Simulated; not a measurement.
# Band gap of As2S3 (layers cut from the bulk crystal) from density functionals to GW

Wanted: a ladder of band gaps for As2S3 (layers cut from the bulk crystal), from density functionals to G0W0.

Calculated with an electronic-structure code; density functionals, hybrids and G0W0, plane waves, PAW.

**1. The structure**

The cell holds 10 atoms: 6 S and 4 As. Cell: a = 11.400 Å, b = 4.238 Å, c = 28.500 Å, α = 90.0°, β = 90.0°, γ = 90.0°. It derives from As2S3. Vacuum lies along c.

The structure was relaxed with PBE-D3(BJ). The runs that relaxed it are not among those shown. The Coulomb interaction is cut off across the vacuum.

The logs state that the PAW files were generated under PBE.

**2. PBE on the 2×4×1 mesh**

Levels along a band path and on the mesh show where this functional puts the band edges.

This step: DFT, PBE, plane waves, PAW; PAW set soft_1.

The input, input.yaml:

```yaml
crystal:
  lattice:
    - [11.3996510795, -0.0691306813, 0.0]
    - [0.0245400751, 4.2379591174, 0.0]
    - [0.0, 0.0, 28.5]
  atoms:
    - { symbol: S, position: [0.841108128, 0.4887021618, 0.4532245539] }
    - { symbol: S, position: [0.4079922108, 0.4887692093, 0.4531741895] }
    - { symbol: As, position: [0.9832958813, 0.1356161362, 0.4763488032] }
    - { symbol: As, position: [0.2657356558, 0.1356790648, 0.4763137362] }
    - { symbol: S, position: [0.624558124, 0.9506034279, 0.4891016343] }
    - { symbol: S, position: [0.124558124, 0.4506034279, 0.5108983657] }
    - { symbol: As, position: [0.7657356558, 0.6356790648, 0.5236862638] }
    - { symbol: As, position: [0.4832958813, 0.6356161362, 0.5236511968] }
    - { symbol: S, position: [0.9079922108, 0.9887692093, 0.5468258105] }
    - { symbol: S, position: [0.341108128, 0.9887021618, 0.5467754461] }
  periodic: [true, true, false]
kpoints:
  mp_grid: { grid: [2, 4, 1] }
  band_path:
    path: [[0, 0, 0], [0.5, 0, 0], [0.5, 0.5, 0], [0, 0.5, 0], [0, 0, 0]]
    npoints: 10
hamiltonian:
  xc: pbe
  pseudopotentials: { kind: paw, paw: { folder: soft_1 } }
scf:
  occupations: { method: fermi_dirac, width: 0.02 }
  n_extra_bands: 7
output:
  eigenvalues: true
  write_density: true
  write_potential: true
  elf: true
  volumetric_format: npy
```

On the command line:

```console
> dft run input.yaml --threads 8 --pin off --max-ram 17510MiB --backend cpu --events-out ev --progress --plain --runs-dir out
```

Numbers of over 12 decimals in the logs are rounded to 6 here.

What it wrote:

```text
scf.n_extra_bands = 7 over 48 filled bands (N_el = 96.0): the run solves 55 bands
Engine: dft, x86_64-unknown-linux-gnu
Pseudopotentials: kind: paw
Pseudopotential: S, paw, valence charge 6, recommended cutoff 420 eV (normal), soft_1/S.paw
Pseudopotential: As, paw, valence charge 15, recommended cutoff 420 eV (normal), soft_1/As.paw
Functional definition: PBE
  parameter kappa = 0.804
  parameter beta = 0.066725
  exchange = pbe_x(kappa = kappa, mu = beta*pi^2/3)
  correlation = pbe_c(beta = beta)
Crystal: 10 atoms, lattice volume = 1376.919 Å³
Basis set: ecut = 420 eV, 26895 PW (Γ)
Bands: 55, of which v1, the nominal top of the filled ones, is band 48 counted from 1 (47 counted from 0)
Symmetry: 2 space group operations
Space group: Pc (ITA 7), of the structure as read, at distance tolerance 1.1e-4 Å
k-points: 6 of 8 (time reversal used)
Non-local potential: S, projectors of the file, l = 0: 2, l = 1: 2, l = 2: 1
Non-local potential: As, projectors of the file, l = 0: 2, l = 1: 2, l = 2: 3, l = 3: 1
PAW form: soft (Blöchl's): semilocal exchange-correlation on the pseudo side does not see the compensation charge
PAW one-centre angular grid: S, 110 points (default); XC on 64 Gauss nodes
PAW one-centre angular grid: As, 590 points (default); XC on 64 Gauss nodes
Initial density: superposition of atomic densities (neutral atoms: chi_scale 0, normalization atom)
Initial wavefunctions: pseudopotential atomic-orbital guess
Functional: x = pbe(κ = 0.804, μ = 0.219515), c = pbe(β = 0.066725)
SCF iter   1: F=—  HF=-24839.567168 eV  |F-HF|=—  |Δ(HF+E_count)|=         —  Δρ=1.68e-2  dr2=5.61e0  ethr=3.10e-3  ⟨swp⟩=11.0  Hψ=1734  notcnv=0
preconditioner: auto → Resta (q_TF=auto, 1.750 Å⁻¹)  ε∞=1.7  [insulator: Δε(μ)=2.569 eV  Ē_g=8.941 eV  σ=0.020 eV  W_gap=1.00  n_scr=126 (ndim 8)  ℏωp=7.5 eV  f_vac=0.784  D(μ)=0.00/eV (n_scr^D=0)  ε∞_Penn≈1.7  vacuum switching on, ρ_ref=5.8e-3 e/Å³]
SCF iter   2: F=—  HF=-24838.385124 eV  |F-HF|=—  |Δ(HF+E_count)|=    1.18e0  Δρ=8.14e-3  dr2=1.02e0  ethr=3.10e-3  ⟨swp⟩=3.8  Hψ=626  notcnv=0  defer=10
SCF iter   3: F=—  HF=-24838.197089 eV  |F-HF|=—  |Δ(HF+E_count)|=   1.88e-1  Δρ=4.07e-3  dr2=1.65e-1  ethr=1.06e-3  ⟨swp⟩=3.7  Hψ=642  notcnv=0  defer=10
SCF iter   4: F=—  HF=-24838.183082 eV  |F-HF|=—  |Δ(HF+E_count)|=   1.40e-2  Δρ=1.25e-3  dr2=1.55e-2  ethr=1.71e-4  ⟨swp⟩=3.0  Hψ=567  notcnv=0  defer=10
SCF iter   5: F=—  HF=-24838.183206 eV  |F-HF|=—  |Δ(HF+E_count)|=   1.24e-4  Δρ=2.72e-4  dr2=1.64e-3  ethr=1.61e-5  ⟨swp⟩=3.0  Hψ=661  notcnv=0  defer=10
SCF iter   6: F=—  HF=-24838.182984 eV  |F-HF|=—  |Δ(HF+E_count)|=   2.22e-4  Δρ=8.34e-5  dr2=6.71e-5  ethr=1.71e-6  ⟨swp⟩=2.5  Hψ=497  notcnv=0  defer=10
SCF iter   7: F=—  HF=-24838.183054 eV  |F-HF|=—  |Δ(HF+E_count)|=   7.00e-5  Δρ=2.88e-5  dr2=7.99e-6  ethr=6.99e-8  ⟨swp⟩=2.7  Hψ=649  notcnv=0  defer=10
SCF iter   8: F=—  HF=-24838.183053 eV  |F-HF|=—  |Δ(HF+E_count)|=   6.79e-7  Δρ=5.83e-6  dr2=4.77e-7  ethr=8.32e-9  ⟨swp⟩=3.0  Hψ=701  notcnv=0  defer=10
SCF iter   9: F=-24838.183054 eV  HF=-24838.183054 eV  |F-HF|=4.74e-8  |Δ(HF+E_count)|=   9.03e-8  Δρ=1.89e-6  dr2=8.53e-8  ethr=1.04e-10  ⟨swp⟩=15.8  Hψ=1468  notcnv=0
SCF 1 converged in 9 iterations: F = -24838.183054 eV  dr2 = 8.53e-8
[...]
NSCF: frozen V_eff on 41 k-points
WARN: The output density's exchange-correlation potential varies sharply where the density is thin. Do not read a vacuum level from v_tot or v_xc, or from such a field of the output density. On a cell that repeats whose density bears no net charge and no dipole along the vacuum's axis use v_es (v_loc + v_h of the components); under efield.dipole_correction with no amplitude use v_es + v_field, which holds any externa [...]
SCF converged after 9 iterations
Free energy (F): -24838.183054 eV
Harris-Foulkes:  -24838.183054 eV  (|F-HF|=4.74e-8)
Internal energy: -24838.183054 eV  (E = F + TS)
E sigma→0 (E₀):  -24838.183054 eV
Fermi energy:    -4.786590 eV
--- Per-component energies (eV) ---
  E_band       = -2286.966780
  E_kinetic    = 1010.214212
  E_local      = -113668.395720  (includes V_loc(G=0)·N_el)
  E_nonlocal   = -1360.288883
  E_hartree    = 56511.689288
  E_xc         = -808.113523
  E_vxc        = -781.396714  (∫ρ·V_xc dr)
  E_paw        = -11706.540691  (= ΣΔE_a)
  E_vpaw       = -510.495990  (= ΣTr[D̂ρ^β])
  E_aug_tail   = -0.000028  (compensation charges beyond the density's cutoff)
  E_ewald      = 45183.252292
  E_smearing   = -0.000000  (= −TS)
  E_closure    = 0.000000  (closes the sum)
  Σ components = -24838.183054   (vs F -24838.183054, Δ=0.00e0)
--- Band table (eV; the first three rows and the last of 6) ---
  k-point 0: bands = [... 44 lower, -6.4092, -6.3127, -6.1729, -6.0495, -3.7771, -3.2879, -3.0576, -3.0403, ... 3 higher]
  k-point 1: bands = [... 44 lower, -6.3610, -6.2815, -6.2497, -5.8109, -3.4470, -3.3352, -2.7530, -2.5714, ... 3 higher]
  k-point 2: bands = [... 44 lower, -6.4349, -6.4349, -6.2849, -6.2849, -2.8499, -2.8499, -1.9895, -1.9895, ... 3 higher]
  k-point 5: bands = [... 44 lower, -6.3596, -6.3592, -5.8713, -5.8688, -2.8786, -2.8773, -2.4055, -2.4054, ... 3 higher]
```

Run time: 24 s. Hardware: 8 threads of AMD EPYC 7B13 (Zen 3), shared host; peak memory 4.4 GiB; 3 min of CPU time.

The column dr2 measures how far the density is from self-consistency, as an energy; F and HF (Harris–Foulkes) agree once it is small.

This step gave:

* filled bands: 48
* gap: 2.034 eV
* valence top at: k = (0.000, 0.250, 0.000)
* conduction bottom at: Γ
* least direct gap: 2.272 eV
* cell height: 28.50 Å
* thickness between outer atoms: 2.669 Å
* ionisation potential (top face): 5.811 eV
* electron affinity (top face): 3.777 eV

Over mesh and path the gap is 2.034 eV, from k = (0.000, 0.250, 0.000) to k = Γ. The least direct gap found is 2.272 eV, at k = Γ. The program's warnings for this run: xc potential rough in thin density.

**3. PBE+SOC on the 2×4×1 mesh**

This run has two-component orbitals with spin-orbit coupling.

This step: DFT, PBE with spin-orbit coupling, plane waves, PAW; PAW set soft_1.

input.yaml, as its differences from that of step 2:

```diff
@@ -20,15 +20,19 @@
   band_path:
-    path: [[0, 0, 0], [0.5, 0, 0], [0.5, 0.5, 0], [0, 0.5, 0], [0, 0, 0]]
-    npoints: 10
+    path:
+      - [0.0, 0.0, 0.0]
+      - [0.5, 0.0, 0.0]
+      - [0.5, 0.5, 0.0]
+      - [0.0, 0.5, 0.0]
+      - [0.0, 0.25, 0.0]
+    npoints: 1
 hamiltonian:
   xc: pbe
-  pseudopotentials: { kind: paw, paw: { folder: soft_1 } }
+  pseudopotentials: { kind: paw_fr, paw: { folder: soft_1 } }
 scf:
-  occupations: { method: fermi_dirac, width: 0.02 }
-  n_extra_bands: 7
+  occupations: { method: fixed }
+  n_extra_bands: 14
+magnetization:
+  noncollinear: true
+  spin_orbit: true
 output:
   eigenvalues: true
-  write_density: true
-  write_potential: true
-  elf: true
-  volumetric_format: npy
```

What it wrote:

```text
[...]
non-collinear run that drives no moment, with spin-orbit: no starting moment large enough to seed its density (crystal.atoms[].spin), no starting occupations that ask for one, no magnetisation constraint and no magnetic field, so the semilocal B_xc is pinned to zero
Crystal: 10 atoms, lattice volume = 1376.919 Å³
Basis set: ecut = 420 eV, 26895 PW (Γ)
Bands: 110, of which v1, the nominal top of the filled ones, is band 96 counted from 1 (95 counted from 0)
Symmetry: 2 space group operations + 2 with time reversal
[...]
k-points: 6 of 8 (time reversal used)
Projection manifold: j_resolved (fully-relativistic pseudo-atomic orbitals)
[...]
site 5: m = (+0.0000, +0.0000, +0.0000) μB, |m| = 0.0000 μB  (R = 0.95 Å)
  site 6: m = (+0.0000, +0.0000, +0.0000) μB, |m| = 0.0000 μB  (R = 0.94 Å)
  site 7: m = (+0.0000, +0.0000, +0.0000) μB, |m| = 0.0000 μB  (R = 0.94 Å)
  site 8: m = (+0.0000, +0.0000, +0.0000) μB, |m| = 0.0000 μB  (R = 0.94 Å)
  site 9: m = (+0.0000, +0.0000, +0.0000) μB, |m| = 0.0000 μB  (R = 0.94 Å)
Free energy (F): -24838.718713 eV
[...]
Internal energy: -24838.718713 eV  (E = F + TS)
E sigma→0 (E₀):  -24838.718713 eV
Fermi energy:    -5.810077 eV
[...]
--- Band table (eV; the first three rows and the last of 6) ---
  k-point 0: bands = [... 92 lower, -6.1697, -6.1697, -6.0462, -6.0462, -3.7805, -3.7805, -3.3040, -3.3040, ... 10 higher]
  k-point 1: bands = [... 92 lower, -6.2469, -6.2464, -5.8101, -5.8101, -3.4587, -3.4586, -3.3286, -3.3286, ... 10 higher]
  k-point 2: bands = [... 92 lower, -6.2835, -6.2835, -6.2833, -6.2833, -2.8543, -2.8543, -2.8542, -2.8542, ... 10 higher]
  k-point 5: bands = [... 92 lower, -5.8805, -5.8805, -5.8595, -5.8595, -2.9188, -2.9188, -2.8459, -2.8459, ... 10 higher]
[key lines of the parts left out:]
SCF converged after 10 iterations
Magnetization: |M| = 0.0000 μB,  M = (+0.0000, +0.0000, +0.0000) μB
```

Run time: 73 s. Hardware: 8 threads; peak memory 12 GiB.

This step gave:

```
gap                             : 2.030 eV
valence top at                  : k = (0.000, 0.250, 0.000)
conduction bottom at            : Γ
least direct gap                : 2.266 eV
cell height                     : 28.50 Å
thickness between outer atoms   : 2.669 Å
ionisation potential (top face) : 5.810 eV
electron affinity (top face)    : 3.780 eV
```

Over mesh and listed points the gap is 2.030 eV, from k = (0.000, 0.250, 0.000) to k = Γ. The least direct gap found is 2.266 eV, at k = Γ. PBE+SOC against PBE: 2.030 − 2.034 = −0.004 eV, with the same mesh, set of files (read in its fully relativistic form for the spin-orbit run) and cutoff, and both edges at the same k points. The spin-orbit run sees mesh and listed points alone, so its gap is an upper bound: the coupling can move an edge off these points, the more so as this crystal has no centre of inversion, and the change over the zone, its sign included where it is small, is not known.

**4. HSE06 on the 2×4×1 mesh**

HSE06 mixes in a quarter of exact exchange at short range.

This step: DFT, HSE06, plane waves, PAW; PAW set soft_1.

input.yaml, as its differences from that of step 3:

```diff
@@ -28,11 +28,12 @@
 hamiltonian:
-  xc: pbe
-  pseudopotentials: { kind: paw_fr, paw: { folder: soft_1 } }
+  xc: hse06
+  pseudopotentials: { kind: paw, paw: { folder: soft_1 } }
 scf:
   occupations: { method: fixed }
-  n_extra_bands: 14
-magnetization:
-  noncollinear: true
-  spin_orbit: true
+  n_extra_bands: 7
 output:
   eigenvalues: true
+  write_density: true
+  write_potential: true
+  elf: true
+  volumetric_format: npy
```

What it wrote:

```text
[...]
davidson cushion auto → on  (no smearing: the cushion is to keep the highest requested band from converging to the state above it; pin scf.eigensolver.cushion to override)
Crystal: 10 atoms, lattice volume = 1376.919 Å³
Basis set: ecut = 420 eV, 26895 PW (Γ)
Bands: 55, of which v1, the nominal top of the filled ones, is band 48 counted from 1 (47 counted from 0)
[... 1 set-up line as in the run before ...]
[...]
k-points: 6 of 8 (time reversal used)
[...]
k-point 0: bands = [... 44 lower, -7.1717, -6.9110, -6.8830, -6.6691, -3.4688, -3.0085, -2.7262, -2.7073, ... 3 higher]
  k-point 1: bands = [... 44 lower, -7.0244, -7.0207, -6.9011, -6.4120, -3.1059, -2.9927, -2.3748, -2.1704, ... 3 higher]
  k-point 2: bands = [... 44 lower, -7.0997, -7.0997, -6.9361, -6.9361, -2.4747, -2.4747, -1.5961, -1.5961, ... 3 higher]
  k-point 5: bands = [... 44 lower, -7.0102, -7.0099, -6.4914, -6.4885, -2.4875, -2.4862, -2.0071, -2.0069, ... 3 higher]
  the weakly bound empty levels are not read free of the cell's end (exact_exchange)
[key lines of the parts left out:]
Free energy (F): -24845.460154 eV
Fermi energy:    -6.411980 eV
```

Elapsed: 3.7 min, on 8 threads; peak memory 3.8 GiB; 27 min of CPU time.

This step gave:

- gap: 2.943 eV
- valence top at: k = (0.000, 0.250, 0.000)
- conduction bottom at: Γ
- least direct gap: 3.200 eV
- ionisation potential (top face): 6.412 eV
- electron affinity (top face): 3.469 eV
- exact-exchange fraction: 0.25

Over mesh and listed points the gap is 2.943 eV, from k = (0.000, 0.250, 0.000) to k = Γ. The least direct gap found is 3.200 eV, at k = Γ. HSE06 against PBE: 2.943 − 2.034 = +0.909 eV, with the same mesh, files and cutoff, and both edges at the same k points. The program's warnings for this run: xc potential rough in thin density.

**5. G0W0@PBE, 2×4×1 mesh, 1105 empty bands, screening to 50 eV, PAW set soft_1 files**

G0W0 replaces the xc potential by a self-energy built once from the orbitals of the start. Levels are corrected in the window of bands that the input names, at points of the mesh.

This step: G0W0 on PBE, plane waves, PAW; PAW set soft_1.

input.yaml, as its differences from that of step 4:

```diff
@@ -19,12 +19,4 @@
   mp_grid: { grid: [2, 4, 1] }
-  band_path:
-    path:
-      - [0.0, 0.0, 0.0]
-      - [0.5, 0.0, 0.0]
-      - [0.5, 0.5, 0.0]
-      - [0.0, 0.5, 0.0]
-      - [0.0, 0.25, 0.0]
-    npoints: 1
 hamiltonian:
-  xc: hse06
+  xc: pbe
   pseudopotentials: { kind: paw, paw: { folder: soft_1 } }
@@ -32,8 +24,8 @@
   occupations: { method: fixed }
-  n_extra_bands: 7
-output:
-  eigenvalues: true
-  write_density: true
-  write_potential: true
-  elf: true
-  volumetric_format: npy
+  convergence: { dr2_threshold: 1.0e-10 }
+gw:
+  n_empty_bands: 1105
+  ecut_chi: 50.0
+  qp_bands: [v3, c3]
+  qp_kpoints: band_edges
+  screening: { model: contour_deformation }
```

What it wrote:

```text
[...]
Crystal: 10 atoms, lattice volume = 1376.919 Å³
Basis set: ecut = 420 eV, 26895 PW (Γ)
Bands: 58, of which v1, the nominal top of the filled ones, is band 48 counted from 1 (47 counted from 0)
[... 1 set-up line as in the run before ...]
[...]
k-points: 6 of 8 (time reversal used)
[...]
5    47     -5.8714   -17.7351     1.9991   -15.2215  0.7340    -6.3928    -6.3860  root *
     5    48     -5.8688   -17.7359     1.9979   -15.2240  0.7340    -6.3896    -6.3828  root *
     5    49     -2.8786   -10.0753    -3.3341   -14.4810  0.7556    -1.7749    -1.8071  root *
     5    50     -2.8773   -10.0757    -3.3343   -14.4817  0.7556    -1.7735    -1.8056  root *
     5    51     -2.4056    -8.4064    -3.4235   -12.8059  0.7499    -1.3973    -1.4296  root *
[key lines of the parts left out:]
SCF converged after 13 iterations
Free energy (F): -24838.183054 eV
Fermi energy:    -5.810982 eV
```

It took 17 min on 8 threads; peak memory 12 GiB; 2.1 h of CPU time.

This step gave:

```yaml
bands_summed: 1153
plane_waves_in_the_screening_matrix: 1117
g0w0_gap_over_the_corrected_points: 3.424 eV
k_of_the_valence_top: 0, 0.25, 0
k_of_the_conduction_bottom: 0, 0, 0
starting_gap_on_the_mesh: 2.034 eV
z_at_the_valence_top: 0.7346
z_at_the_conduction_bottom: 0.7675
least_direct_g0w0_gap_over_the_corrected_points: 3.733 eV
```

Over all 6 irreducible mesh points the G0W0 gap is 3.424 eV, from k = (0.000, 0.250, 0.000) to k = Γ. The PBE gap of this run on the mesh is 2.034 eV. The two states that bound the G0W0 gap lie that far apart at the start, so the correction of the gap is 3.424 − 2.034 = +1.390 eV. The program's warnings for this run: eigensolver not converged.

**6. Gap and time by level**

Each gap is the least one over the points named; times are wall times on shared hosts, not benchmarks. A G0W0 time includes the run's own self-consistent start. Runs with listed points see these and the mesh alone, so an edge that moves elsewhere is missed. Rows marked * are further runs, not shown as steps, whose inputs differ from the G0W0 step on the same start in the columns given; solver thresholds can differ too.

```csv
level,mesh,"files, cutoff","bands summed, screening",points,gap (eV),valence top,conduction bottom,least direct gap (eV),time
PBE,2×4×1,"soft_1 PAW, 420 eV",-,mesh and path,2.034,"(0.000, 0.250, 0.000)",Γ,2.272,24 s
PBE+SOC,2×4×1,"soft_1 PAW, 420 eV",-,mesh and listed points,2.030,"(0.000, 0.250, 0.000)",Γ,2.266,73 s
HSE06,2×4×1,"soft_1 PAW, 420 eV",-,mesh and listed points,2.943,"(0.000, 0.250, 0.000)",Γ,3.200,3.7 min
G0W0@PBE*,2×4×1,"soft_1 PAW, 420 eV","511, 28 eV",all 6 irreducible mesh points,3.355,"(0.000, 0.250, 0.000)",Γ,3.672,5.3 min
G0W0@PBE,2×4×1,"soft_1 PAW, 420 eV","1153, 50 eV",all 6 irreducible mesh points,3.424,"(0.000, 0.250, 0.000)",Γ,3.733,17 min
```

**7. Summary of results**

```yaml
pbe_over_mesh_and_path: 2.034 eV
pbe_soc_over_mesh_and_listed_points: 2.030 eV
hse06_over_mesh_and_listed_points: 2.943 eV
g0w0_pbe_1153_bands_2x4x1_over_all_6_irreducible_mesh_points: 3.424 eV
known_limits: finite bands, screening cutoff and k mesh; no spin-orbit coupling in G0W0; screening cutoff under 40 eV in some runs
```

What this shows: The rows run from 2.030 eV (PBE+SOC) to 3.424 eV (G0W0@PBE (1153 bands, 2×4×1)). They differ in bands and screening cutoff of G0W0 and the points over which the gap was sought as well as in level, so only pairs that share these are like for like. PBE+SOC against PBE: 2.030 − 2.034 = −0.004 eV, with the same mesh, set of files (read in its fully relativistic form for the spin-orbit run) and cutoff, and both edges at the same k points. The spin-orbit run sees mesh and listed points alone, so its gap is an upper bound: the coupling can move an edge off these points, the more so as this crystal has no centre of inversion, and the change over the zone, its sign included where it is small, is not known. HSE06 against PBE: 2.943 − 2.034 = +0.909 eV, with the same mesh, files and cutoff, and both edges at the same k points. G0W0@PBE (1153 bands, 2×4×1) moves the gap of its own start on the mesh by 3.424 − 2.034 = +1.390 eV, between the same two levels. Both edges that PBE shows over mesh and path lie at k points where levels were corrected. Levels at other points were not corrected, so a lower G0W0 gap elsewhere in the zone is not ruled out. What spin-orbit coupling does to the G0W0 levels was not computed, so no sum with the G0W0 gap is formed. For G0W0@PBE: from 511 bands and 28 eV to 1153 bands and 50 eV the gap moves by 3.424 − 3.355 = +0.069 eV; bands and screening cutoff rise together, so their parts are not told apart. Two runs can't test a law of convergence, so the limit is not known. For G0W0@PBE (1153 bands, 2×4×1): the program's warnings for this run: eigensolver not converged. The G0W0 runs are scalar-relativistic. No pair of G0W0 runs that differ in the mesh alone is shown (2×4×1 is a supercell whose nearest images lie 17 Å apart), so the error from the mesh is not known here. G0W0 is shown with one set of atomic data (soft_1 PAW), so the error from the files is not known here. A screening cutoff under 40 eV is crude: G0W0@PBE with 511 bands at 28 eV.

[Paths, hosts, dates, memory and timing lines, banners, echoed tables and standing remarks are left out of the program output.]

[Logs are printed without paths, hosts, clocks, repeated set-up lines and the standing remarks that a program may print on its own settings, such as how far it seeks lower states.]

[Runs of the session that timed out or met a known fault of the program may be left out.]

[Cells called generated may have been cut or substituted from an entry of the Crystallography Open Database or the Materials Project.]

[Hosts, paths, dates, database ids (printed as entryN), source tags and the programs' standing remarks are cut or masked in the printed files.]
